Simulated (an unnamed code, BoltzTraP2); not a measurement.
# Carriers in AlN, part 4 of 4

How do electrons and holes move in AlN? Find the band edges, their curvature and the transport coefficients against doping.

unnamed code; DFT LDA, scalar-relativistic, plane waves, PAW.

So far. Step 7 (Effective masses): The refined gap is 4.417 eV, within a few meV of the value on the ground-state mesh. Step 8 (Transport from the interpolated bands): The thermal density-of-states mass of electrons, 0.32 mₑ, agrees with 0.32 mₑ from the curvature and the valley count.

The database entry behind the starting cell differs from later determinations by our own check (inner coordinate u about 0.002 short), so it need not match the best structure at ambient conditions.

### 9. BoltzTraP2

BoltzTraP2 reads the same dense bands, as an independent check.

This step: DFT LDA, scalar-relativistic, plane waves, PAW; rigid bands, constant relaxation time (BoltzTraP2 26.3.1).

The run is started by

```
> btp2 -vv -n 2 interpolate -m 5 -e -0.15 -E 0.15 boltztrap.boltztrap
> btp2 -vv -n 2 integrate interpolation.bt2 300:1000:300
```

Numbers of over 12 decimals in the logs are rounded to 6 here.

The log of the run:

```text
[... loader messages cut ...]
INFO    │ successfully loaded a VASP calculation
INFO    │ Fermi energy: 0.342139
INFO    │ Number of independent second-order linear response tensors: 2
INFO    │ Nvalence (before BANDANA) = 16.0
INFO    │ BANDANA output
INFO    │ 3 0.050182 0.229937 True
INFO    │ 4 0.094499 0.240117 True
INFO    │ 5 0.114581 0.252606 True
INFO    │ 6 0.170019 0.252606 True
INFO    │ 7 0.171257 0.260988 True
INFO    │ 8 0.423290 0.531495 True
INFO    │ 9 0.454842 0.566307 True
INFO    │ Nvalence (after BANDANA chops off low and high lying bands) = 10.0
INFO    │ there are 427 irreducible k points in the input
INFO    │ 2135 irreducible k points have been requested
INFO    │ 24 unique rotations
INFO    │ 51240 total k points in the sphere
INFO    │ 2508 irreducible k points have been generated
INFO    │ the interpolation took 0.81 s
INFO    │ about to save the results to <dir>
INFO    │ saving the results took 0.0988 s
INFO    │ successfully loaded a BT2 calculation
INFO    │ Fermi energy: 0.342139
INFO    │ sucessfully loaded interpolation.bt2
INFO    │ rebuilding the bands took 0.654 s
INFO    │ computing the DOS took 0.373 s
INFO    │ smoothing the DOS took 0.000645 s
INFO    │ Temperatures: [300. 600. 900.]
INFO    │ Fermi level from DFT: 0.342139
INFO    │ Refined Fermi level: 0.342300
INFO    │ Intrinsic chemical potential for each T: [0.34230039 0.34230039 0.34230039]
INFO    │ Chemical potentials: [0.07694453 0.07741923 0.07789392 0.07836862 0.07884332 0.07931802
INFO    │  ...
INFO    │ computing the FD moments took 0.3 s
INFO    │ trace output file: interpolation.trace
INFO    │ conductivity/seebeck output file: interpolation.condtens
INFO    │ Hall coefficient output file: interpolation.halltens
INFO    │ JSON output file: interpolation.btj
```

The job ended after 5.6 s (2 threads of Arm Neoverse V2, shared host; peak memory 0.48 GiB; 6.4 s of CPU time).

Resolved: 1.6 or more steps of the interpolation mesh to the thermal or Fermi wavevector, and some 400 points in the thermal shell; interpolated between the rows of .condtens and .halltens to the stated doping; y agrees with x. Transport, by row:

```
T (K)  doping (cm^-3, + holes)  mu - E_VBM (eV)  S x (uV/K)  S z (uV/K)  sigma/tau x (1/(Ω m s))  sigma/tau z (1/(Ω m s))  kappa_e/tau x (W/(m K s))  kappa_e/tau z (W/(m K s))  R_H xyz, B along z (cm³/C)  resolved by the mesh
  300                 -1.00e21            5.016       -49.8       -58.9                  5.51e19                  6.88e19                    3.79e14                    5.04e14                    -0.00611                    no
  300                 -3.00e20            4.858       -39.4       -36.1                  2.02e19                  2.14e19                    1.54e14                    1.73e14                     -0.0208                    no
  300                 -1.00e20            4.646       -45.4       -46.5                  7.83e18                  7.71e18                    5.28e13                    5.97e13                     -0.0609                    no
  300                 -3.00e19            4.518       -96.5       -95.8                  2.44e18                  2.49e18                    1.58e13                    1.63e13                      -0.209                    no
  300                 -1.00e19            4.454      -161.7      -166.6                  8.22e17                  8.00e17                    5.03e12                    5.25e12                      -0.635                    no
  300                 -1.00e18            4.377      -342.8      -335.7                  8.47e16                  8.66e16                    4.80e11                    5.23e11                       -6.24                    no
  300                  1.00e18           0.1053         588       539.4                  7.77e15                  7.13e16                    4.68e10                    3.43e11                        5.93                   yes
  300                  1.00e19           0.0445       390.6       342.5                  7.81e16                  7.01e17                    4.75e11                    3.45e12                        0.59                   yes
  300                  3.00e19           0.0132       297.9       251.9                  2.37e17                  2.03e18                    1.45e12                    1.04e13                       0.194                   yes
  300                  1.00e20          -0.0274         201       163.6                  8.08e17                  6.09e18                    5.14e12                    3.30e13                      0.0564                    no
  300                  3.00e20            -0.08       126.1        92.9                  2.48e18                  1.56e19                    1.73e13                    8.98e13                      0.0187                   yes
  300                  1.00e21          -0.1761        83.7        40.8                  8.50e18                  3.52e19                    7.27e13                    2.44e14                     0.00719                   yes
  600                 -1.00e21            4.998       -90.4      -103.4                  5.25e19                  6.77e19                    8.04e14                    1.00e15                    -0.00631                   yes
  600                 -3.00e20            4.824       -77.5       -90.3                  1.94e19                  2.12e19                    3.63e14                    4.32e14                     -0.0213                   yes
  600                 -1.00e20            4.634       -92.5       -95.3                  7.53e18                  7.83e18                    1.06e14                    1.16e14                     -0.0623                    no
  600                 -3.00e19            4.496      -162.8      -165.6                  2.38e18                  2.44e18                    2.95e13                    3.07e13                      -0.209                    no
  600                 -1.00e19            4.414      -245.3      -248.4                  8.04e17                  8.15e17                    9.51e12                    9.87e12                      -0.629                   yes
  600                 -1.00e18            4.282      -437.3      -439.3                  8.11e16                  8.22e16                    9.31e11                    9.77e11                       -6.29                   yes
  600                  1.00e18           0.2719       710.7       638.6                  8.39e15                  4.91e16                    1.40e11                    4.69e11                        6.66                   yes
  600                  1.00e19           0.1521       513.2       440.9                  8.41e16                  4.88e17                    1.42e12                    4.70e12                       0.667                   yes
  600                  3.00e19           0.0936       419.9       347.7                  2.53e17                  1.44e18                    4.28e12                    1.40e13                       0.223                   yes
  600                  1.00e20           0.0258         321       248.9                  8.48e17                  4.59e18                    1.46e13                    4.62e13                      0.0677                   yes
  600                  3.00e20          -0.0457       239.9       166.4                  2.59e18                  1.23e19                    4.54e13                    1.34e14                      0.0236                   yes
  600                  1.00e21          -0.1476       175.7        98.3                  9.01e18                  3.05e19                    1.55e14                    4.06e14                      0.0082                   yes
  900                 -1.00e21            4.968        -123      -135.3                  5.10e19                  6.59e19                    1.22e15                    1.47e15                    -0.00636                   yes
  900                 -3.00e20             4.78      -127.6      -146.2                  1.86e19                  2.10e19                    5.53e14                    6.71e14                     -0.0215                   yes
  900                 -1.00e20            4.604      -149.3      -159.7                  7.15e18                  7.60e18                    1.83e14                    2.17e14                     -0.0633                   yes
  900                 -3.00e19            4.455      -222.7      -230.1                  2.27e18                  2.36e18                    5.04e13                    5.79e13                       -0.21                   yes
  900                 -1.00e19            4.351      -308.1      -314.9                  7.69e17                  7.95e17                    1.62e13                    1.85e13                      -0.631                   yes
  900                 -1.00e18            4.164      -502.2      -508.5                  7.74e16                  7.98e16                    1.59e12                    1.80e12                       -6.31                   yes
  900                  1.00e18           0.4699       806.8       712.5                  9.05e15                  3.55e16                    2.34e11                    5.98e11                        7.65                   yes
  900                  1.00e19           0.2908       609.3       514.8                  9.06e16                  3.53e17                    2.37e12                    6.05e12                       0.765                   yes
  900                  3.00e19           0.2047       515.4       421.1                  2.72e17                  1.05e18                    7.13e12                    1.81e13                       0.256                   yes
  900                  1.00e20            0.108       414.3       320.5                  9.11e17                  3.41e18                    2.38e13                    6.01e13                      0.0772                   yes
  900                  3.00e20           0.0138       326.6       234.6                  2.76e18                  9.52e18                    7.10e13                    1.77e14                      0.0262                   yes
  900                  1.00e21          -0.1054       241.7       157.8                  9.53e18                  2.61e19                    2.30e14                    5.50e14                     0.00823                   yes
```

Where its mesh resolves the carriers it lies within 2 µV/K of the own sums, in the mean over directions.

### 10. Results

* gap: 4.417 eV, direct
* valence-band maximum: Γ
* conduction-band minimum: Γ
* electron masses (mₑ): 0.309, 0.32, 0.32
* hole masses (mₑ): 0.255, 4.59, 4.59
* Seebeck coefficient at 300 K, n-type 1e19 cm⁻³ (x, y, z): -164, -164, -164 µV/K
* Seebeck coefficient at 300 K, p-type 1e19 cm⁻³ (x, y, z): 386, 386, 348 µV/K

What this shows: AlN has a direct gap of 4.42 eV at this level, from Γ to Γ, with conductivity masses of 0.32 mₑ (from the curvature) for electrons and 0.69 mₑ for holes. The conduction valley is nearly isotropic. At 1e20 cm⁻³ and 300 K the power factor over τ is larger for holes, by a factor of 4.6; equal relaxation times are assumed, which favours heavy bands. BoltzTraP2 and the finer own interpolation differ by 0 µV/K in the median over 27 shared points, 1 at most. Between 1e17 and 1e18 cm⁻³ the Seebeck coefficient of holes falls by 198 µV/K, the (k/e) ln 10 = 198 µV/K a decade of a non-degenerate gas. Semilocal functionals usually give gaps that are too small, and light masses that are too light along with them. Heavy hole masses rest on level differences of a few meV, which the changing plane-wave count disturbs at this cutoff; they can be off by a quarter.

[Launcher and loader lines and one remark on files are left out of these logs.]

[Logs are printed without paths, hosts, clocks, repeated set-up lines and the standing remarks that a program may print on its own settings, such as how far it seeks lower states.]

[Hosts, paths, dates, database ids (printed as entryN), source tags and the programs' standing remarks are cut or masked in the printed files.]
